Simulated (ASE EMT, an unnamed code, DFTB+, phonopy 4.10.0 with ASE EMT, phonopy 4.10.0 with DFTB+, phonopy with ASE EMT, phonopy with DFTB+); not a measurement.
# CuPd (Skaergaardite): a ladder of cost for phonons, part 3 of 4

Aim: how near do cheap force models come to DFT for the phonons of CuPd (Skaergaardite)?

unnamed code; DFT PBEsol, scalar-relativistic, plane waves, PAW (first level; the others are named where they enter).

So far. Step 8 (Side by side: unnamed-code PBEsol and DFTB+ GFN1-xTB): The largest difference on the solved modes is 10.9 cm⁻¹, 4.5 % of the first level's highest frequency, between 126 and 115 cm⁻¹ as paired by rank.

The database entry behind the starting cell differs from later determinations by our own check (about 0.35 % long), so it need not match the best structure at ambient conditions.

## 12. Force constants by phonopy, DFTB+ IPEA1-xTB

Level of this step: IPEA1-xTB tight binding, periodic (phonopy 4.10.0 with DFTB+).

phonons.py

```python
import numpy as np
import phonopy

ph = phonopy.load('phonopy_disp.yaml', produce_fc=False, is_nac=False)
f = np.load('forces.npy')
ph.forces = f - f.mean(axis=1, keepdims=True)
ph.produce_force_constants()
ph.symmetrize_force_constants()
ph.run_mesh([3, 3, 3], is_gamma_center=True)
m = ph.get_mesh_dict()
for q, w, x in zip(m['qpoints'], m['weights'], m['frequencies']):
    print('q', np.round(q, 4), 'weight', w, 'THz', np.round(x, 3))
ph.run_mesh([15, 15, 15], is_gamma_center=True)
ph.run_thermal_properties(temperatures=[100, 300], cutoff_frequency=0.05)
for t, F, S, C in zip(*ph.thermal_properties.thermal_properties):
    print(f'T {t:.0f} K  F {F:.3f} kJ/mol  S {S:.3f} J/K/mol  Cv {C:.3f} J/K/mol')
```

Launch:

```sh
$ python phonons.py
```

Log:

```text
<dir> DeprecationWarning: get_mesh_dict() is deprecated. Use the mesh property to access the Mesh result object; its qpoints, weights, frequencies, eigenvectors, and group_velocities attributes replace the dict keys.
  m = ph.get_mesh_dict()
q [0. 0. 0.] weight 1 THz [-0.   -0.    0.    8.64  8.64  8.64]
q [0.3333 0.     0.    ] weight 6 THz [3.672 3.672 5.333 7.495 7.495 7.979]
q [0.3333 0.3333 0.    ] weight 12 THz [2.182 4.375 4.835 7.126 8.273 9.035]
q [0.3333 0.3333 0.3333] weight 8 THz [4.14  4.305 4.305 7.697 7.697 8.396]
T 100 K  F 6.574 kJ/mol  S 16.542 J/K/mol  Cv 26.878 J/K/mol
T 300 K  F -1.365 kJ/mol  S 58.622 J/K/mol  Cv 45.877 J/K/mol
```

Worked out from the results:

```yaml
mean_frequency: 198.8 cm⁻¹
debye_temperature_second_moment: 394 K
logarithmic_mean_frequency: 182.4 cm⁻¹
highest_optical_zone_centre_mode_no_lo_to_term: 288.2 cm⁻¹
lowest_optical_zone_centre_mode: 288.2 cm⁻¹
lowest_mode_on_the_q_mesh_acoustic_ones_at_the_zone_centre_apart: 72.79 cm⁻¹
zero_point_energy_per_atom: 36.96 meV
heat_capacity_at_300_k: 22.94 J/(mol atoms K)
vibrational_entropy_at_300_k: 29.33 J/(mol atoms K)
```

No LO-TO term; unit eigenvectors of the mass-weighted matrix. The modes at Γ (shares of kinetic energy by element, %):

| mode | frequency (cm⁻¹) | symmetry | Cu % | Pd % |
| --- | --- | --- | --- | --- |
| 1 | 0.0 | T1u | 37 | 63 |
| 2 | 0.0 | T1u | 37 | 63 |
| 3 | 0.0 | T1u | 37 | 63 |
| 4 | 288.2 | T1u | 63 | 37 |
| 5 | 288.2 | T1u | 63 | 37 |
| 6 | 288.2 | T1u | 63 | 37 |

Frequencies (cm⁻¹) at each irreducible wavevector; negative means imaginary. Frequencies by wavevector:

| q (fractions) | star | mode 1 | mode 2 | mode 3 | mode 4 | mode 5 | mode 6 |
| --- | --- | --- | --- | --- | --- | --- | --- |
| 0 0 0 | 1 | 0 | 0 | 0 | 288.2 | 288.2 | 288.2 |
| 0.3333 0 0 | 6 | 122.5 | 122.5 | 177.9 | 250 | 250 | 266.1 |
| 0.3333 0.3333 0 | 12 | 72.79 | 145.9 | 161.3 | 237.7 | 276 | 301.4 |
| 0.3333 0.3333 0.3333 | 8 | 138.1 | 143.6 | 143.6 | 256.7 | 256.7 | 280.1 |

Phonopy, no LO-TO term. Phonon branches along the path, in cm⁻¹:

| point | branch 1 | branch 2 | branch 3 | branch 4 | branch 5 | branch 6 |
| --- | --- | --- | --- | --- | --- | --- |
| Γ | 0 | 0 | 0 | 288 | 288 | 288 |
| halfway | 92 | 92 | 142 | 266 | 266 | 275 |
| X | 163 | 163 | 217 | 222 | 222 | 248 |
| halfway | 114 | 130 | 169 | 230 | 286 | 286 |
| M | 68 | 68 | 175 | 237 | 311 | 311 |
| halfway | 64 | 132 | 192 | 237 | 251 | 296 |
| Γ | 0 | 0 | 0 | 288 | 288 | 288 |
| halfway | 115 | 115 | 166 | 264 | 270 | 270 |
| R | 187 | 187 | 187 | 224 | 224 | 224 |
| halfway | 115 | 134 | 180 | 221 | 282 | 287 |
| X | 163 | 163 | 217 | 222 | 222 | 248 |
| jump to R | 187 | 187 | 187 | 224 | 224 | 224 |
| halfway | 120 | 120 | 181 | 231 | 281 | 281 |
| M | 68 | 68 | 175 | 237 | 311 | 311 |

The phonon branches as a text plot (rows in cm⁻¹):

```
    305 |            ********                                  **
    292 |**         *     *  ********               **        *
    279 |  **      *       *   **  * *** ***      *****      *
    266 |   ***   *          ***    *   **       **    *    *
    253 |    * ****         * *      *    ****  *      *** *
    240 |     *  *   *********        **    *** *       *     ***
    227 |      ******                         ****************
    214 |      **                                        *
    201 |                                               *
    188 |     *  *           *        **      ******      ***
    175 |         * ******* *               ***     ****     ****
    162 |    * *****       *  *         *  *    *      *** *
    149 |        ***       **        *   ** **   *    **
    136 |   * *                           **      ****      *
    123 |          *      *    *         *         *  *      *
    110 |    *      *        *          *           **
     97 |  **       **   *          *  *                      *
     84 |                     * *     *
     71 |             *******  *                               **
     58 |  *                 *     * *
     45 | *                   * **
     32 | *                    *    *
     19 |*                      ** *
      6 |                        **
         Γ      X      M          Γ            R        X|R     M
```

The phonon density of states has structure finer than the step of the table below, so its rows give means over 20 cm⁻¹, whole bins alone (the curve runs from -10 to 330 cm⁻¹). Peaks (cm⁻¹: height): Cu 107.6: 0.011, 233.8: 0.0516, 287.2: 0.0431; Pd 107.6: 0.0188, 139.7: 0.0211, 173.9: 0.0356, 287.2: 0.0265.

Phonopy on the run's constants, 19x19x19 mesh, Gaussian sigma 2.4 cm-1. The phonon density of states by wavenumber; means over each step; values in 1/cm⁻¹/cell:

| wavenumber (cm⁻¹) | Cu | Pd |
| --- | --- | --- |
| 0 | 1.3e-5 | 2.2e-5 |
| 20 | 2.3e-4 | 3.8e-4 |
| 40 | 7.4e-4 | 0.00126 |
| 60 | 0.00193 | 0.00324 |
| 80 | 0.00603 | 0.00947 |
| 100 | 0.00821 | 0.0138 |
| 120 | 0.00790 | 0.0148 |
| 140 | 0.00768 | 0.0171 |
| 160 | 0.00502 | 0.0208 |
| 180 | 0.00279 | 0.0239 |
| 200 | 5.2e-4 | 0.00417 |
| 220 | 0.0119 | 5.8e-4 |
| 240 | 0.0328 | 0.00493 |
| 260 | 0.0183 | 0.00771 |
| 280 | 0.0315 | 0.0181 |
| 300 | 0.0142 | 0.00959 |
| 320 | 2.8e-4 | 2.1e-4 |

Harmonic thermodynamic functions per atom, summed by phonopy over a mesh off the zone centre; melting is ignored. Thermodynamic functions:

| T (K) | F_vib (meV/atom) | S (J/mol-atom/K) | C_V (J/mol-atom/K) |
| --- | --- | --- | --- |
| 0 | 36.96 | 0 | 0 |
| 50 | 36.67 | 2.079 | 4.957 |
| 100 | 34.06 | 8.282 | 13.44 |
| 200 | 18.9 | 20.41 | 20.8 |
| 300 | -7.11 | 29.33 | 22.94 |
| 400 | -41.14 | 36.06 | 23.78 |
| 500 | -81.38 | 41.41 | 24.19 |
| 600 | -126.7 | 45.85 | 24.42 |
| 700 | -176.2 | 49.62 | 24.55 |
| 800 | -229.3 | 52.91 | 24.64 |
| 900 | -285.7 | 55.81 | 24.71 |
| 1000 | -344.9 | 58.42 | 24.75 |

The highest mode goes from 245 cm⁻¹ in the first level to 311 cm⁻¹ in the same cell, which was relaxed with PBEsol and not with IPEA1-xTB.

## 13. Side by side: unnamed-code PBEsol and DFTB+ IPEA1-xTB

Modes are paired by rank here, not by symmetry.

Numbers from this step:

| Property | Result |
| --- | --- |
| root-mean-square difference | 44.84 cm⁻¹ |
| largest difference | 63.96 cm⁻¹ |
| root-mean-square difference on the path | 40.9 cm⁻¹ |
| largest difference on the path | 66.3 cm⁻¹ |

The 12 of 21 modes that differ most. Frequencies side by side:

| q (reciprocal lattice) | mode | unnamed-code PBEsol (cm⁻¹) | DFTB+ IPEA1-xTB (cm⁻¹) |
| --- | --- | --- | --- |
| 0 0 0 | 4 | 224.2 | 288.2 |
| 0 0 0 | 5 | 224.2 | 288.2 |
| 0 0 0 | 6 | 224.2 | 288.2 |
| 0 0 0.3333 | 4 | 202.8 | 250 |
| 0 0 0.3333 | 5 | 202.8 | 250 |
| 0 0 0.3333 | 6 | 215.9 | 266.1 |
| 0 0.3333 0.3333 | 4 | 190.4 | 237.7 |
| 0 0.3333 0.3333 | 5 | 220.3 | 276 |
| 0 0.3333 0.3333 | 6 | 239.2 | 301.4 |
| 0.3333 0.3333 0.3333 | 4 | 209.7 | 256.7 |
| 0.3333 0.3333 0.3333 | 5 | 209.7 | 256.7 |
| 0.3333 0.3333 0.3333 | 6 | 221.6 | 280.1 |

Lines: unnamed-code PBEsol. The phonon branches at the labelled points (cm⁻¹):

| point | branch 1 | branch 2 | branch 3 | branch 4 | branch 5 | branch 6 |
| --- | --- | --- | --- | --- | --- | --- |
| Γ | 0 | 0 | 0 | 224 | 224 | 224 |
| halfway | 86 | 86 | 111 | 212 | 212 | 221 |
| X | 136 | 136 | 178 | 189 | 189 | 201 |
| halfway | 94 | 109 | 134 | 186 | 227 | 230 |
| M | 48 | 48 | 133 | 183 | 245 | 245 |
| halfway | 36 | 108 | 158 | 195 | 202 | 234 |
| Γ | 0 | 0 | 0 | 224 | 224 | 224 |
| halfway | 96 | 96 | 132 | 209 | 218 | 218 |
| R | 162 | 162 | 162 | 187 | 187 | 187 |
| halfway | 91 | 104 | 150 | 188 | 224 | 227 |
| X | 136 | 136 | 178 | 189 | 189 | 201 |
| R | 162 | 162 | 162 | 187 | 187 | 187 |
| halfway | 102 | 102 | 148 | 185 | 226 | 226 |
| M | 48 | 48 | 133 | 183 | 245 | 245 |

The same for DFTB+ IPEA1-xTB:

| point | branch 1 | branch 2 | branch 3 | branch 4 | branch 5 | branch 6 |
| --- | --- | --- | --- | --- | --- | --- |
| Γ | 0 | 0 | 0 | 288 | 288 | 288 |
| X | 163 | 163 | 217 | 222 | 222 | 248 |
| M | 68 | 68 | 175 | 237 | 311 | 311 |
| Γ | 0 | 0 | 0 | 288 | 288 | 288 |
| R | 187 | 187 | 187 | 224 | 224 | 224 |
| X | 163 | 163 | 217 | 222 | 222 | 248 |
| R | 187 | 187 | 187 | 224 | 224 | 224 |
| M | 68 | 68 | 175 | 237 | 311 | 311 |

The first set of phonon branches as a text plot (rows in cm⁻¹):

```
    305 |
    292 |
    279 |
    266 |
    253 |
    240 |           *********                                 ***
    227 |****      **     *  ***********  *        ****      *
    214 |  ****   *        * ****   *   *****    **    *    *
    201 |     ****          ***      * *   **** *       ** *
    188 |      *************          *      ********************
    175 |      **                                        *
    162 |        *                           ******     * **
    149 |     *   *         **        **    ***    *****    **
    136 |      ************             *  *    *      *** *  ***
    123 |    **   **       ** *      *    * *    *    **
    110 |   *      *                     ***      ****      *
     97 |    *      *     *  * *        *          ****      *
     84 |   *       **   *    *     *  *
     71 |  *         *          *     *                       *
     58 |  *          * *      *                               *
     45 | *            ******   *  * *                          *
     32 | *                  *   *  *
     19 |*                    ** * *
      6 |                       ***
         Γ      X      M          Γ            R         R      M
```

Differences on the mesh leave out the acoustic modes at Γ and count each listed wavevector once.

The largest difference on the solved modes is 64.0 cm⁻¹, 26 % of the first level's highest frequency, between 224 and 288 cm⁻¹ as paired by rank.

## 14. Relaxing the cell, ASE EMT EMT

A level has its own equilibrium cell, which is sought here; levels that aren't relaxed below take the first one's cell. A fitted potential has no electrons, so forces cost next to nothing and the supercell can be larger; its curvature is only as good as its fit.

This step: effective-medium theory potential (ASE EMT 3.29).

relax.py

```python
import os
import numpy as np
from ase.io import read, write
from ase.units import Rydberg
from ase.calculators.emt import EMT
from ase.constraints import FixSymmetry
from ase.optimize import BFGS
from ase.filters import FrechetCellFilter

def calculator(label):
    return EMT()

atoms = read('POSCAR')
atoms.set_constraint(FixSymmetry(atoms))
atoms.calc = calculator('relax')
opt = BFGS(FrechetCellFilter(atoms), trajectory='relax.traj')
if not opt.run(fmax=0.002, steps=60):
    raise RuntimeError('relaxation not converged')
print('cell', atoms.cell.cellpar().round(4), 'volume per atom', round(atoms.get_volume() / len(atoms), 4))
atoms.set_constraint()
if not os.environ.get('OMPI_COMM_WORLD_RANK', '0').strip('0'):
    write('POSCAR_relaxed', atoms, format='vasp', direct=True, parallel=False)
```

POSCAR

```
Cu Pd
 1.0000000000000000
     2.9611879797152127   -0.0000000000000000   -0.0000000000000000
    -0.0000000000000000    2.9611879797152127    0.0000000000000000
    -0.0000000000000000    0.0000000000000000    2.9611879797152127
 Cu  Pd 
   1   1
Direct
 -0.0000000000000000  0.0000000000000000  0.0000000000000000
  0.4999999999999999  0.4999999999999999  0.4999999999999999
```

Launch:

```sh
$ python relax.py
```

Log:

```text
[clock times left out]
Step          Energy          fmax
BFGS:    0       -0.034406        0.145445
BFGS:    1       -0.035187        0.105276
BFGS:    2       -0.036056        0.001520
cell [ 2.9723  2.9723  2.9723 90.     90.     90.    ] volume per atom 13.1301
```

Step by step:

| step | energy less that of the first step (eV) | volume (Å³) |
| --- | --- | --- |
| 1 | 0.0000 | 25.97 |
| 2 | -0.0008 | 26.05 |
| 3 | -0.0016 | 26.26 |

| conventional cell, symmetrised | before | after | change |
| --- | --- | --- | --- |
| a (Å) | 2.961 | 2.972 | +0.4 % |
| b (Å) | 2.961 | 2.972 | +0.4 % |
| c (Å) | 2.961 | 2.972 | +0.4 % |
| volume (Å³/atom) | 12.98 | 13.13 | +1.1 % |

The relaxed structure:

```
Cu Pd
1.0
     2.97235    0.00000    0.00000
     0.00000    2.97235    0.00000
     0.00000    0.00000    2.97235
Cu Pd
1 1
Cartesian
  0.0000 0.0000 0.0000
  1.4862 1.4862 1.4862
```

Numbers from this step:

* volume per atom: 13.13 Å³

Its volume is 1.1 % above that of the first level.

## 15. Forces on displaced supercells, ASE EMT EMT (own cell)

forces.py

```python
import os
import numpy as np
from ase.io import read, write
from ase.units import Rydberg
from ase.calculators.emt import EMT
from glob import glob

def calculator(label):
    return EMT()

forces = []
for name in sorted(glob('POSCAR-*')):
    atoms = read(name, format='vasp')
    atoms.calc = calculator(name.replace('POSCAR', 'disp'))
    forces.append(atoms.get_forces())
    print(name, 'energy', round(atoms.get_potential_energy(), 6), 'eV  largest force', round(float(abs(forces[-1]).max()), 5), 'eV/A', flush=True)
np.save('forces.npy', np.array(forces))
```

POSCAR

```
Cu Pd
 1.0000000000000000
     2.9723478999999977    0.0000000000000000    0.0000000000000000
     0.0000000000000000    2.9723478999999977    0.0000000000000000
     0.0000000000000000    0.0000000000000000    2.9723478999999977
 Cu  Pd 
   1   1
Direct
  0.0000000000000000  0.0000000000000000  0.0000000000000000
  0.5000000000000000  0.5000000000000000  0.5000000000000000
```

displace.py

```python
import phonopy
from phonopy.interface.calculator import read_crystal_structure, write_supercells_with_displacements
cell, info = read_crystal_structure('POSCAR', interface_mode='vasp')
ph = phonopy.Phonopy(cell, supercell_matrix=[3, 3, 3], primitive_matrix='P')
ph.generate_displacements(distance=0.02)
write_supercells_with_displacements('vasp', ph.supercell, ph.supercells_with_displacements)
ph.save('phonopy_disp.yaml')
print(len(ph.supercells_with_displacements), 'displaced supercells of', len(ph.supercell), 'atoms')
```

Launch:

```sh
$ python displace.py
$ python forces.py
```

Log:

```text
POSCAR-001 energy -0.972012 eV  largest force 0.15106 eV/A
POSCAR-002 energy -0.971896 eV  largest force 0.16263 eV/A
```

The largest force components lie between 0.15 and 0.16 eV/Å.

## 16. From forces to phonons, ASE EMT EMT (own cell)

phonons.py is that of step 12.

Launch:

```sh
$ python phonons.py
```

Log:

```text
<dir> DeprecationWarning: get_mesh_dict() is deprecated. Use the mesh property to access the Mesh result object; its qpoints, weights, frequencies, eigenvectors, and group_velocities attributes replace the dict keys.
  m = ph.get_mesh_dict()
q [0. 0. 0.] weight 1 THz [-0.    0.    0.    6.74  6.74  6.74]
q [0.3333 0.     0.    ] weight 6 THz [3.235 3.235 3.68  5.947 5.947 6.109]
q [0.3333 0.3333 0.    ] weight 12 THz [-0.781  3.225  3.866  5.579  6.23   6.914]
q [0.3333 0.3333 0.3333] weight 8 THz [2.761 3.384 3.384 6.09  6.09  6.392]
T 100 K  F 4.361 kJ/mol  S 26.093 J/K/mol  Cv 33.050 J/K/mol
T 300 K  F -6.025 kJ/mol  S 71.905 J/K/mol  Cv 46.885 J/K/mol
```

Worked out from the results:

```
share of modes beyond 3i cm⁻¹ on the dense interpolated mesh       : 0.0099
lowest frequency on the path                                       : -35.80 cm⁻¹
highest optical zone-centre mode (no LO-TO term)                   : 224.8 cm⁻¹
lowest optical zone-centre mode                                    : 224.8 cm⁻¹
lowest mode on the q mesh (acoustic ones at the zone centre apart) : -26.04 cm⁻¹
```

No LO-TO term; unit eigenvectors of the mass-weighted matrix. Modes at Γ, with each element's share of the kinetic energy:

| mode | frequency (cm⁻¹) | symmetry | Cu % | Pd % |
| --- | --- | --- | --- | --- |
| 1 | 0.0 | T1u | 37 | 63 |
| 2 | 0.0 | T1u | 37 | 63 |
| 3 | 0.0 | T1u | 37 | 63 |
| 4 | 224.8 | T1u | 63 | 37 |
| 5 | 224.8 | T1u | 63 | 37 |
| 6 | 224.8 | T1u | 63 | 37 |

Frequencies (cm⁻¹) at each irreducible wavevector; negative means imaginary. Frequencies by wavevector:

| q (fractions) | star | mode 1 | mode 2 | mode 3 | mode 4 | mode 5 | mode 6 |
| --- | --- | --- | --- | --- | --- | --- | --- |
| 0 0 0 | 1 | 0 | 0 | 0 | 224.8 | 224.8 | 224.8 |
| 0.3333 0 0 | 6 | 107.9 | 107.9 | 122.8 | 198.4 | 198.4 | 203.8 |
| 0.3333 0.3333 0 | 12 | -26.04 | 107.6 | 128.9 | 186.1 | 207.8 | 230.6 |
| 0.3333 0.3333 0.3333 | 8 | 92.08 | 112.9 | 112.9 | 203.1 | 203.1 | 213.2 |

The thermal lines of the log leave the imaginary modes out and are not taken as results.

The highest mode goes from 245 cm⁻¹ in the first level to 233 cm⁻¹, in a cell 1.1 % larger, which alone would push it that way. An imaginary mode of 26i cm⁻¹ appears.

## 17. The two compared: unnamed-code PBEsol and ASE EMT  (own cell)

Modes are paired by rank here, not by symmetry.

Numbers from this step:

* root-mean-square difference: 17.77 cm⁻¹
* largest difference: 70.03 cm⁻¹
* root-mean-square difference on the path: 19.3 cm⁻¹
* largest difference on the path: 83.3 cm⁻¹

The 12 of 21 modes that differ most. Frequencies side by side:

| q (reciprocal lattice) | mode | unnamed-code PBEsol (cm⁻¹) | ASE EMT  (own cell) (cm⁻¹) |
| --- | --- | --- | --- |
| 0 0 0.3333 | 3 | 141.5 | 122.8 |
| 0 0 0.3333 | 6 | 215.9 | 203.8 |
| 0 0.3333 0.3333 | 1 | 43.99 | -26.04 |
| 0 0.3333 0.3333 | 2 | 125.9 | 107.6 |
| 0 0.3333 0.3333 | 5 | 220.3 | 207.8 |
| 0 0.3333 0.3333 | 6 | 239.2 | 230.6 |
| 0.3333 0.3333 0.3333 | 1 | 105.2 | 92.08 |
| 0.3333 0.3333 0.3333 | 2 | 124.2 | 112.9 |
| 0.3333 0.3333 0.3333 | 3 | 124.2 | 112.9 |
| 0.3333 0.3333 0.3333 | 4 | 209.7 | 203.1 |
| 0.3333 0.3333 0.3333 | 5 | 209.7 | 203.1 |
| 0.3333 0.3333 0.3333 | 6 | 221.6 | 213.2 |

Lines: unnamed-code PBEsol. The phonon branches at the labelled points (cm⁻¹):

| point | branch 1 | branch 2 | branch 3 | branch 4 | branch 5 | branch 6 |
| --- | --- | --- | --- | --- | --- | --- |
| Γ | 0 | 0 | 0 | 224 | 224 | 224 |
| halfway | 86 | 86 | 111 | 212 | 212 | 221 |
| X | 136 | 136 | 178 | 189 | 189 | 201 |
| halfway | 94 | 109 | 134 | 186 | 227 | 230 |
| M | 48 | 48 | 133 | 183 | 245 | 245 |
| halfway | 36 | 108 | 158 | 195 | 202 | 234 |
| Γ | 0 | 0 | 0 | 224 | 224 | 224 |
| halfway | 96 | 96 | 132 | 209 | 218 | 218 |
| R | 162 | 162 | 162 | 187 | 187 | 187 |
| halfway | 91 | 104 | 150 | 188 | 224 | 227 |
| X | 136 | 136 | 178 | 189 | 189 | 201 |
| R | 162 | 162 | 162 | 187 | 187 | 187 |
| halfway | 102 | 102 | 148 | 185 | 226 | 226 |
| M | 48 | 48 | 133 | 183 | 245 | 245 |

The same for ASE EMT  (own cell):

| point | branch 1 | branch 2 | branch 3 | branch 4 | branch 5 | branch 6 |
| --- | --- | --- | --- | --- | --- | --- |
| Γ | 0 | 0 | 0 | 225 | 225 | 225 |
| X | 138 | 138 | 152 | 179 | 179 | 188 |
| M | -36 | -36 | 138 | 180 | 233 | 233 |
| Γ | 0 | 0 | 0 | 225 | 225 | 225 |
| R | 152 | 152 | 152 | 181 | 181 | 181 |
| X | 138 | 138 | 152 | 179 | 179 | 188 |
| R | 152 | 152 | 152 | 181 | 181 | 181 |
| M | -36 | -36 | 138 | 180 | 233 | 233 |

The first set of phonon branches as a text plot (rows in cm⁻¹):

```
    239 |           *********                                 ***
    227 |***       **     *  **********   *        ****      *
    215 |  ****   *        *  ***   *  ******    **   *     *
    204 |    *****          ***      *  *  *    *      *** *
    192 |      *****      ****        **    ***************
    180 |       *   ******                               * ******
    169 |      *                                        *
    157 |     *  *                           *******   *  ***
    145 |         *         **        **    *** *   ***      **
    134 |      ************             *  *    *      *** *   **
    122 |    **   **       ** *      *    * *    *    **
    110 |   *      *                     ***      ** *      *
     99 |    *      *     *  * *        *          ** *      *
     87 |   *       **              *               **
     75 |  *         *   *    *        *                      *
     64 |  *          *        **     *
     52 |             ****           *                         **
     40 | *               ***   ** *
     28 | *                  **     *
     17 |*                     *** *
      5 |                        **
     -7 |
    -18 |
    -30 |
         Γ      X      M          Γ            R         R      M
```

Differences on the mesh leave out the acoustic modes at Γ and count each listed wavevector once.

The largest difference on the solved modes is 70.0 cm⁻¹, 29 % of the first level's highest frequency, between 44 and 26i cm⁻¹ as paired by rank.

## 18. Forces on displaced supercells, ASE EMT EMT

forces.py is that of step 15.

POSCAR

```
Cu Pd
 1.0000000000000000
     2.9611879797152127   -0.0000000000000000   -0.0000000000000000
    -0.0000000000000000    2.9611879797152127    0.0000000000000000
    -0.0000000000000000    0.0000000000000000    2.9611879797152127
 Cu  Pd 
   1   1
Direct
 -0.0000000000000000  0.0000000000000000  0.0000000000000000
  0.4999999999999999  0.4999999999999999  0.4999999999999999
```

displace.py is that of step 15.

Launch:

```sh
$ python displace.py
$ python forces.py
```

Log:

```text
POSCAR-001 energy -0.927352 eV  largest force 0.16041 eV/A
POSCAR-002 energy -0.927222 eV  largest force 0.17342 eV/A
```

The largest force components lie between 0.16 and 0.17 eV/Å.

(Part 3 of 4 ends here.)

[Host names and launcher messages were left out of these logs when they were recorded.]

[Logs are printed without paths, hosts, clocks, repeated set-up lines and the standing remarks that a program may print on its own settings, such as how far it seeks lower states.]

[Hosts, paths, dates, database ids (printed as entryN), source tags and the programs' standing remarks are cut or masked in the printed files.]
